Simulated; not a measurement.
# Cu_i (void) in SnO2 (P4_2/mnm), charge +1

Aim: the structure, spin and electronic states of Cu_i (void) in SnO2 (P4_2/mnm) with charge +1. The model is a cell of 72 host atoms with 1 Cu put in.

Program: an electronic-structure code. Level of theory: plane-wave PAW DFT, r2SCAN; relaxation and single points of a defect supercell at fixed charge in a uniform background. Results are calculated unless marked as measured.

## (1) Starting point

The cell holds 73 atoms: 24 Sn, 48 O and 1 Cu. Cell: a = 9.516 Å, b = 9.516 Å, c = 9.602 Å, α = 90.0°, β = 90.0°, γ = 90.0°. It derives from SnO2 (space group P4_2/mnm). Nearest the centre at fractional (0.000, 0.250, 0.750): Cu73 at 0.00 Å, O17 at 1.90 Å, O15 at 1.90 Å, O54 at 1.90 Å, O52 at 1.90 Å, Sn32 at 2.51 Å, Sn14 at 2.51 Å, Sn49 at 2.51 Å. The cell carries charge +1.

Coordinates:

```xyz
73
Lattice="9.5155 0.0000 0.0000 0.0000 9.5155 0.0000 0.0000 0.0000 9.6020" Properties=species:S:1:pos:R:3 pbc="T T T"
Sn    2.3789    2.3789    1.6003
Sn    0.0000    0.0000    0.0000
O     0.9233    3.8345    1.6003
O     3.8345    0.9233    1.6003
O     1.4556    1.4556    0.0000
O     3.3022    3.3022    0.0000
Sn    2.3789    2.3789    4.8010
Sn    0.0000    0.0000    3.2007
O     0.9233    3.8345    4.8010
O     3.8345    0.9233    4.8010
O     1.4556    1.4556    3.2007
O     3.3022    3.3022    3.2007
Sn    2.3789    2.3789    8.0017
Sn    0.0000    0.0000    6.4014
O     0.9233    3.8345    8.0017
O     3.8345    0.9233    8.0017
O     1.4556    1.4556    6.4014
O     3.3022    3.3022    6.4014
Sn    2.3789    7.1366    1.6003
Sn    0.0000    4.7578    0.0000
O     0.9233    8.5922    1.6003
O     3.8345    5.6810    1.6003
O     1.4556    6.2134    0.0000
O     3.3022    8.0599    0.0000
Sn    2.3789    7.1366    4.8010
Sn    0.0000    4.7578    3.2007
O     0.9233    8.5922    4.8010
O     3.8345    5.6810    4.8010
O     1.4556    6.2134    3.2007
O     3.3022    8.0599    3.2007
Sn    2.3789    7.1366    8.0017
Sn    0.0000    4.7578    6.4014
O     0.9233    8.5922    8.0017
O     3.8345    5.6810    8.0017
O     1.4556    6.2134    6.4014
O     3.3022    8.0599    6.4014
Sn    7.1366    2.3789    1.6003
Sn    4.7578    0.0000    0.0000
O     5.6810    3.8345    1.6003
O     8.5922    0.9233    1.6003
O     6.2134    1.4556    0.0000
O     8.0599    3.3022    0.0000
Sn    7.1366    2.3789    4.8010
Sn    4.7578    0.0000    3.2007
O     5.6810    3.8345    4.8010
O     8.5922    0.9233    4.8010
O     6.2134    1.4556    3.2007
O     8.0599    3.3022    3.2007
Sn    7.1366    2.3789    8.0017
Sn    4.7578    0.0000    6.4014
O     5.6810    3.8345    8.0017
O     8.5922    0.9233    8.0017
O     6.2134    1.4556    6.4014
O     8.0599    3.3022    6.4014
Sn    7.1366    7.1366    1.6003
Sn    4.7578    4.7578    0.0000
O     5.6810    8.5922    1.6003
O     8.5922    5.6810    1.6003
O     6.2134    6.2134    0.0000
O     8.0599    8.0599    0.0000
Sn    7.1366    7.1366    4.8010
Sn    4.7578    4.7578    3.2007
O     5.6810    8.5922    4.8010
O     8.5922    5.6810    4.8010
O     6.2134    6.2134    3.2007
O     8.0599    8.0599    3.2007
Sn    7.1366    7.1366    8.0017
Sn    4.7578    4.7578    6.4014
O     5.6810    8.5922    8.0017
O     8.5922    5.6810    8.0017
O     6.2134    6.2134    6.4014
O     8.0599    8.0599    6.4014
Cu    0.0000    2.3789    7.2015
```

Known beforehand: the electronic dielectric constant, (4.60, 4.60, 4.91), and the static one, (13.48, 13.48, 10.42), from a response run on this crystal (DFPT, PBEsol) at that run's own cell.

The cell's shortest repeat is 9.5 Å.

## (2) Relaxation, r2SCAN

Each atom starts 0.05 Å or so off its site in a random direction: a symmetric start keeps its symmetry, and would miss off-centre moves and Jahn–Teller distortions. Forces are taken at one point at (¼, ¼, ¼). The cell holds 1 electron fewer than the neutral one, with a uniform background that keeps it neutral on the whole.

Contents of qp1.relax/input.yaml:

```yaml
crystal:
  lattice:
    - [4.75775154, 0.0, 0.0]
    - [0.0, 4.75775154, 0.0]
    - [0.0, 0.0, 3.20068146]
  atoms:
    - { symbol: Sn, position: [0.5, 0.5, 0.5] }
    - { symbol: Sn, position: [0.0, 0.0, 0.0] }
    - { symbol: O, position: [0.19405723, 0.80594277, 0.5] }
    - { symbol: O, position: [0.80594277, 0.19405723, 0.5] }
    - { symbol: O, position: [0.30594277, 0.30594277, 0.0] }
    - { symbol: O, position: [0.69405723, 0.69405723, 0.0] }
  supercell: [2, 2, 3]
  defects: [{ interstitial: { symbol: Cu, position: [0.0, 0.25, 0.75] } }]
total_charge: 1
basis:
  ecutwfc: 500
  xc_grid: 2
hamiltonian:
  xc: r2scan
  pseudopotentials: { kind: paw, paw: { folder: soft_1 } }
kpoints:
  mp_grid: { grid: [1, 1, 1], shift: [0.25, 0.25, 0.25] }
scf:
  occupations: { method: fixed }
  max_iter: 60
output:
  forces: true
  charged_corrections: { epsilon: [4.6, 4.6, 4.91], static_epsilon: [13.48, 13.48, 10.42] }
relax:
  f_tol: 0.02
  max_steps: 80
  random_displacement: { amplitude: 0.05, seed: 9220 }
checkpoint:
  write: "../qp1.relax.run"
  compress: false
  write_wavefunctions: true
  write_every: 100000
```

On the command line:

```
> dft run input.yaml --threads 4 --pin off --max-ram 15073MiB --backend cpu --events-out ev --progress --plain --runs-dir out
```

Numbers of over 12 decimals in the logs are rounded to 6 here.

Output:

```text
[... repeated set-up lines and file paths are left out, and long positions are rounded to six places ...]
Engine: dft, aarch64-unknown-linux-gnu
Pseudopotentials: kind: paw
Pseudopotential: Sn, paw, valence charge 14, recommended cutoff 500 eV (meta_gga), soft_1/Sn.paw
Pseudopotential: O, paw, valence charge 6, recommended cutoff 500 eV (meta_gga), soft_1/O.paw
Pseudopotential: Cu, paw, valence charge 19, recommended cutoff 500 eV (meta_gga), soft_1/Cu.paw
Functional definition: r2SCAN
  parameter k0 = 0.174
  parameter k1 = 0.065
  parameter a1 = 4.9479
  exchange = r2scan_x(k0 = k0, k1 = k1, a1 = a1)
  correlation = r2scan_c
Crystal: 73 atoms, lattice volume = 869.415 Å³
Basis set: ecut = 500 eV, 22119 PW (Γ), exchange–correlation on 144×144×144 points (8 copies of the dense FFT grid, shifted against one another)
Bands: 394, of which v1, the nominal top of the filled ones, is band 321 counted from 1 (320 counted from 0)
Symmetry: 1 space group operations
k-points: 1
Non-local potential: Sn, projectors of the file, l = 0: 2, l = 1: 2, l = 2: 2, l = 3: 1
Non-local potential: O, projectors of the file, l = 0: 2, l = 1: 2, l = 2: 1
Non-local potential: Cu, projectors of the file, l = 0: 3, l = 1: 2, l = 2: 3, l = 3: 1
PAW form: soft (Blöchl's): semilocal exchange-correlation on the pseudo side does not see the compensation charge
PAW frozen core: Sn, regenerated for the run's functional (the file was generated under x = pbe(κ = 0.804, μ = 0.219515), c = pbe(β = 0.066725))
PAW frozen core: O, regenerated for the run's functional (the file was generated under x = pbe(κ = 0.804, μ = 0.219515), c = pbe(β = 0.066725))
PAW frozen core: Cu, regenerated for the run's functional (the file was generated under x = pbe(κ = 0.804, μ = 0.219515), c = pbe(β = 0.066725))
PAW one-centre angular grid: Sn, 590 points (default); XC on 160 Gauss nodes
PAW one-centre angular grid: O, 302 points (default); XC on 160 Gauss nodes
PAW one-centre angular grid: Cu, 590 points (default); XC on 160 Gauss nodes
Initial density: superposition of atomic densities (chi_scale 0.1, normalization cell, long waves kept (reshape's long-wave potential 0.46 eV rms))
Initial wavefunctions: pseudopotential atomic-orbital guess
Functional: x = r2scan, c = r2scan; τ floored in thin density (d = 2e-4 eV/Å³)
SCF iter   1: F=—  HF=-178873.990684 eV  |F-HF|=—  |Δ(HF+E_count)|=         —  Δρ=9.07e-2  dr2=5.93e1  dr2_τ=6.05e0  ethr=3.10e-3  ⟨swp⟩=4.0  Hψ=1270  notcnv=0  defer=70
preconditioner: auto → Resta (q_TF=auto, 2.594 Å⁻¹)  ε∞=3.3  [insulator: Δε(μ)=2.550 eV  Ē_g=20.977 eV  n_scr=250 (ndim 8)  ℏωp=31.7 eV  f_vac=0.000  ε∞_Penn≈3.3]
SCF iter   2: F=—  HF=-178866.559402 eV  |F-HF|=—  |Δ(HF+E_count)|=    7.43e0  Δρ=4.44e-2  dr2=9.59e0  dr2_τ=7.84e-1  ethr=3.10e-3  ⟨swp⟩=3.0  Hψ=759  notcnv=0  defer=69
SCF iter   3: F=—  HF=-178868.509409 eV  |F-HF|=—  |Δ(HF+E_count)|=    1.95e0  Δρ=2.97e-2  dr2=5.06e0  dr2_τ=2.14e-1  ethr=1.49e-3  ⟨swp⟩=4.0  Hψ=769  notcnv=0  defer=69
SCF iter   4: F=—  HF=-178867.502741 eV  |F-HF|=—  |Δ(HF+E_count)|=    1.01e0  Δρ=1.26e-2  dr2=7.16e-1  dr2_τ=4.16e-2  ethr=7.88e-4  ⟨swp⟩=3.0  Hψ=757  notcnv=0  defer=70
SCF iter   5: F=—  HF=-178867.575734 eV  |F-HF|=—  |Δ(HF+E_count)|=   7.30e-2  Δρ=2.81e-3  dr2=3.50e-2  dr2_τ=6.27e-3  ethr=1.12e-4  ⟨swp⟩=2.0  Hψ=751  notcnv=0  defer=71
SCF iter   6: F=—  HF=-178867.585107 eV  |F-HF|=—  |Δ(HF+E_count)|=   9.37e-3  Δρ=7.24e-4  dr2=3.24e-3  dr2_τ=4.21e-4  ethr=5.45e-6  ⟨swp⟩=2.0  Hψ=648  notcnv=0  defer=71
SCF iter   7: F=—  HF=-178867.586786 eV  |F-HF|=—  |Δ(HF+E_count)|=   1.68e-3  Δρ=2.80e-4  dr2=4.04e-4  dr2_τ=5.89e-5  ethr=5.05e-7  ⟨swp⟩=2.0  Hψ=644  notcnv=0  defer=71
SCF iter   8: F=—  HF=-178867.587175 eV  |F-HF|=—  |Δ(HF+E_count)|=   3.90e-4  Δρ=1.66e-4  dr2=1.73e-4  dr2_τ=1.44e-5  ethr=6.29e-8  ⟨swp⟩=2.0  Hψ=646  notcnv=0  defer=71
SCF iter   9: F=—  HF=-178867.587182 eV  |F-HF|=—  |Δ(HF+E_count)|=   6.69e-6  Δρ=6.18e-5  dr2=2.34e-5  dr2_τ=3.18e-6  ethr=2.69e-8  ⟨swp⟩=2.0  Hψ=646  notcnv=0  defer=71
SCF iter  10: F=-178867.587178 eV  HF=-178867.587178 eV  |F-HF|=2.30e-7  |Δ(HF+E_count)|=   4.36e-6  Δρ=1.68e-5  dr2=1.24e-6  dr2_τ=3.28e-7  ethr=1.56e-9  ⟨swp⟩=4.0  Hψ=1189  notcnv=0
SCF 1 converged in 10 iterations: F = -178867.587178 eV  dr2 = 1.24e-6
  greatest PAW one-centre occupation: 1.002 electrons in one spin orbital (limit 2), on the Cu atom at site 72 (counted from 0), in its partial waves of l = 0
relax step   1: F+E_penalty+E_count = -178867.58717778 eV  Δ(F+E_penalty+E_count) = +0.000e0 eV  max|allowed force component| = 4.227e0 eV/Å  Δτ_max = 0.0000 Å  (10 SCF iters, dr2 threshold 1.00e-5 eV, accepted)
[... the SCF cycles and remarks between the steps are left out from here to the last step ...]
relax step   2: F+E_penalty+E_count = -178870.13504701 eV  Δ(F+E_penalty+E_count) = -2.548e0 eV  max|allowed force component| = 1.074e0 eV/Å  Δτ_max = 0.1270 Å  (7 SCF iters, dr2 threshold 1.00e-4 eV, accepted)
relax step   3: F+E_penalty+E_count = -178870.62823064 eV  Δ(F+E_penalty+E_count) = -4.932e-1 eV  max|allowed force component| = 1.499e-1 eV/Å  Δτ_max = 0.1095 Å  (7 SCF iters, dr2 threshold 7.21e-5 eV, accepted)
relax step   4: F+E_penalty+E_count = -178870.63423542 eV  Δ(F+E_penalty+E_count) = -6.005e-3 eV  max|allowed force component| = 3.324e-2 eV/Å  Δτ_max = 0.0082 Å  (7 SCF iters, dr2 threshold 1.40e-6 eV, accepted)
relax step   5: F+E_penalty+E_count = -178870.63662989 eV  Δ(F+E_penalty+E_count) = -2.394e-3 eV  max|allowed force component| = 8.323e-2 eV/Å  Δτ_max = 0.0622 Å  (9 SCF iters, accepted)
relax step   6: F+E_penalty+E_count = -178870.64016658 eV  Δ(F+E_penalty+E_count) = -3.537e-3 eV  max|allowed force component| = 1.129e-1 eV/Å  Δτ_max = 0.0422 Å  (7 SCF iters, dr2 threshold 4.33e-7 eV, accepted)
relax step   7: F+E_penalty+E_count = -178870.67468299 eV  Δ(F+E_penalty+E_count) = -3.452e-2 eV  max|allowed force component| = 1.629e-1 eV/Å  Δτ_max = 0.2000 Å  (7 SCF iters, dr2 threshold 1.28e-5 eV, accepted)
relax step   8: F+E_penalty+E_count = -178870.68160857 eV  Δ(F+E_penalty+E_count) = -6.926e-3 eV  max|allowed force component| = 1.613e-1 eV/Å  Δτ_max = 0.1952 Å  (7 SCF iters, dr2 threshold 2.65e-5 eV, accepted)
relax step   9: F+E_penalty+E_count = -178870.69179578 eV  Δ(F+E_penalty+E_count) = -1.019e-2 eV  max|allowed force component| = 6.169e-2 eV/Å  Δτ_max = 0.0315 Å  (6 SCF iters, dr2 threshold 2.55e-5 eV, accepted)
relax step  10: F+E_penalty+E_count = -178870.69363383 eV  Δ(F+E_penalty+E_count) = -1.838e-3 eV  max|allowed force component| = 7.377e-3 eV/Å  Δτ_max = 0.0359 Å  (7 SCF iters, dr2 threshold 5.57e-7 eV, accepted)
iter 1 solved again at ethr=5.85e-11 eV; its pass at ethr=3.10e-3 eV (dr2=3.75e-7 eV) is discarded
SCF iter   1: F=—  HF=-178870.693634 eV  |F-HF|=—  |Δ(HF+E_count)|=         —  Δρ=6.19e-6  dr2=3.75e-7  dr2_τ=1.36e-8  ethr=5.85e-11  ⟨swp⟩=1.0  Hψ=989  notcnv=0  defer=69
SCF iter   2: F=—  HF=-178870.693634 eV  |F-HF|=—  |Δ(HF+E_count)|=   1.32e-8  Δρ=3.63e-6  dr2=1.25e-7  dr2_τ=4.09e-9  ethr=5.85e-11  ⟨swp⟩=2.0  Hψ=646  notcnv=0  defer=69
SCF iter   3: F=-178870.693634 eV  HF=-178870.693634 eV  |F-HF|=2.30e-8  |Δ(HF+E_count)|=   4.44e-8  Δρ=2.16e-6  dr2=3.18e-8  dr2_τ=3.43e-9  ethr=1.56e-11  ⟨swp⟩=5.0  Hψ=1190  notcnv=0
SCF 11 converged in 3 iterations: F = -178870.693634 eV  dr2 = 3.18e-8
relax step  11: F+E_penalty+E_count = -178870.69363389 eV  Δ(F+E_penalty+E_count) = -6.848e-8 eV  max|allowed force component| = 7.281e-3 eV/Å  Δτ_max = 0.0000 Å  (3 SCF iters, accepted)
NSCF: frozen V_eff on 1 k-points
the band table was solved once a step of the walk had ended and its energy, with any forces and stress, was formed, with the checks that follow a solve (1678 applications of the Hamiltonian). They found nothing against the state; [...]
iter 1 solved again at ethr=4.96e-12 eV; its pass at ethr=3.10e-3 eV (dr2=3.18e-8 eV) is discarded
SCF iter   1: F=—  HF=-178870.693634 eV  |F-HF|=—  |Δ(HF+E_count)|=         —  Δρ=2.16e-6  dr2=3.18e-8  dr2_τ=3.43e-9  ethr=4.96e-12  ⟨swp⟩=1.0  Hψ=1097  notcnv=0
SCF iter   2: F=-178870.693634 eV  HF=-178870.693634 eV  |F-HF|=1.68e-8  |Δ(HF+E_count)|=   2.12e-9  Δρ=1.71e-6  dr2=1.77e-8  dr2_τ=8.49e-10  ethr=4.95e-12  ⟨swp⟩=4.0  Hψ=1147  notcnv=0
SCF 12 converged in 2 iterations: F = -178870.693634 eV  dr2 = 1.77e-8
NSCF: frozen V_eff on 1 k-points
the band table was solved once a step of the walk had ended and its energy, with any forces and stress, was formed, with the checks that follow a solve (1239 applications of the Hamiltonian). They found nothing against the state; [...]
SCF converged after 2 iterations
Free energy (F): -178870.693634 eV
Harris-Foulkes:  -178870.693634 eV  (|F-HF|=1.68e-8)
Internal energy: -178870.693634 eV  (E = F + TS)
E sigma→0 (E₀):  -178870.693634 eV
Fermi energy:    10.993584 eV
--- Per-component energies (eV) ---
  E_band       = -2246.938047
  E_kinetic    = 12513.154522
  E_local      = -44503.744243  (includes V_loc(G=0)·N_el)
  E_nonlocal   = 6888.834147
  E_hartree    = 20281.750920
  E_xc         = -6210.202801
  E_vxc        = -6990.479735  (∫ρ·V_xc dr)
  E_paw        = -115364.821925  (= ΣΔE_a)
  E_vpaw       = -11155.835457  (= ΣTr[D̂ρ^β])
  E_aug_tail   = 0.015376  (compensation charges beyond the density's cutoff)
  E_vtau       = 437.628366  (kinetic-family band-sum trace: ∫τ·v_τ [+ j·A + Jᵃ·Aᵃ] dr)
  E_ewald      = -52491.493057
  E_core_change = 15.813428  (= ΣΔE_core)
  E_smearing   = -0.000000  (= −TS)
  E_closure    = -0.000000  (closes the sum)
  E_deformation_potential = 17.960961  (in the stress; not in F)
  Σ components = -178870.693634   (vs F -178870.693634, Δ=0.00e0)
--- Forces (eV/Å), atoms counted from 1 ---
  atom   1  Sn    -0.00005244     0.00232097    -0.00140739
  atom   2  Sn    -0.00327350    -0.00481817    -0.00208608
  [... 10 atoms left out ...]
  atom  13  Sn     0.00239994     0.00681114    -0.00104095
  atom  14  Sn    -0.00728418     0.00157824     0.00108059
  atom  15  O      0.00632953     0.00257854     0.00495557
  [... 1 atom left out ...]
  atom  17  O     -0.00168959     0.00326042    -0.00217280
  [... 14 atoms left out ...]
  atom  32  Sn     0.00557593    -0.00239495     0.00178351
  [... 9 atoms left out ...]
  atom  42  O     -0.00143913    -0.00095797     0.00179607
  [... 6 atoms left out ...]
  atom  49  Sn    -0.00296449    -0.00621800    -0.00205682
  [... 2 atoms left out ...]
  atom  52  O     -0.00427336    -0.00088691     0.00382137
  [... 1 atom left out ...]
  atom  54  O      0.00127079    -0.00292877    -0.00159855
  [... 18 atoms left out ...]
  atom  73  Cu     0.00380676     0.00187347     0.00502210
  max |Σ_I F_I| component: 4.84e-4 eV/Å
--- Charged-cell corrections in eV (Makov–Payne, q = +1.000 e, ε = [13.480, 13.480, 10.420]) ---
  F (periodic)     = -178870.693634  (uncorrected; the corrections below are reported, never added to it)
  E_corr1          = +0.171879  (monopole, q²α_M/2ε̄L, of the cell on which ε is isotropic)
  F Makov-Payne    = -178870.521754  (F + E_corr1; no measured alignment; for a localised charge, not one spread in a band: unchecked)
  no potential alignment in this run, which stands beside a crystal: run the host's input off dft write-host-input, and read the two finished runs by dft place-levels (neither reads a slab, a wire or a sheet, whose cell leaves a vacuum)
--- Band table (eV) ---
  k-point 0: bands = ["-104.0912", "-60.1077", "-60.0196", "-59.8006", [... 386 left out ...] "21.1458", "21.1665", "21.1979", "21.2292"]
--- Relaxed structure (11 steps of the walk, 11 accepted, 0 SCFs on fresh bases) ---
  F+E_penalty+E_count = -178870.69363389 eV   max|allowed force component| = 7.281e-3 eV/Å
  atoms:
    - { symbol: Sn, position: [0.249067, 0.248933, 0.167225] }
    - { symbol: Sn, position: [0.002261, -0.005183, 0.001624] }
    [... 10 atoms left out ...]
    - { symbol: Sn, position: [0.268984, 0.250037, 0.834826] }
    - { symbol: Sn, position: [0.002791, -0.011284, 0.662242] }
    - { symbol: O, position: [0.106910, 0.414933, 0.831307] }
    [... 1 atom left out ...]
    - { symbol: O, position: [0.156634, 0.148985, 0.668800] }
    [... 14 atoms left out ...]
    - { symbol: Sn, position: [-0.002780, 0.511609, 0.662310] }
    [... 9 atoms left out ...]
    - { symbol: O, position: [0.844064, 0.348781, -0.002731] }
    [... 6 atoms left out ...]
    - { symbol: Sn, position: [0.731027, 0.250319, 0.834725] }
    [... 2 atoms left out ...]
    - { symbol: O, position: [0.892949, 0.085109, 0.831131] }
    [... 1 atom left out ...]
    - { symbol: O, position: [0.843084, 0.351728, 0.668687] }
    [... 18 atoms left out ...]
    - { symbol: Cu, position: [-0.000137, 0.250054, 0.808215] }
```

Run time: 6.6 min. Hardware: 4 threads of Arm Neoverse V1, shared host; peak memory 2.8 GiB; 25 min of CPU time.

Step by step:

```
step  energy less that of the first step (eV)  largest force component (eV/Å)
   1                                   0.0000                          4.2271
   2                                  -2.5479                          1.0744
   3                                  -3.0411                          0.1499
   4                                  -3.0471                          0.0332
   5                                  -3.0495                          0.0832
   6                                  -3.0530                          0.1129
   7                                  -3.0875                          0.1629
   8                                  -3.0944                          0.1613
   9                                  -3.1046                          0.0617
  10                                  -3.1065                          0.0074
  11                                  -3.1065                          0.0073
```

The atoms that moved most (Å, from the sites as typed, ahead of the random displacement, the mean shift of all atoms taken out):

```
atom      dx      dy      dz  length
Cu73  -0.002  -0.001   0.555   0.555
Sn49  -0.181   0.001   0.009   0.181
Sn13   0.180  -0.001   0.010   0.181
 O52  -0.096  -0.115  -0.025   0.152
 O15   0.094   0.112  -0.024   0.148
Sn14   0.026  -0.109  -0.047   0.121
Sn32  -0.027   0.109  -0.046   0.121
 O16   0.079  -0.013  -0.001   0.080
```

The largest force component ends at 0.0073 eV/Å, within the tolerance of 0.02 eV/Å. The energy fell by 3.11 eV, counted from the randomly displaced start.

Neighbours of Cu73 at the end:

```
atom  distance (Å)
 O52         1.883
 O15         1.884
 O17         2.223
 O54         2.226
 O42         2.525
  O5         2.530
Sn49         2.571
Sn13         2.574
```

(Continued in part 2 of 2.)

[Logs are printed without paths, hosts, clocks, repeated set-up lines and the standing remarks that a program may print on its own settings, such as how far it seeks lower states.]

[Hosts, paths, dates, database ids (printed as entryN), source tags and the programs' standing remarks are cut or masked in the printed files.]

[A defect's name tells the site on which it was built; relaxed atoms can leave that site.]

[For some hosts the program warned that the k-mesh of the response run may be too coarse for force constants and the static dielectric constant; such warnings are not shown here.]
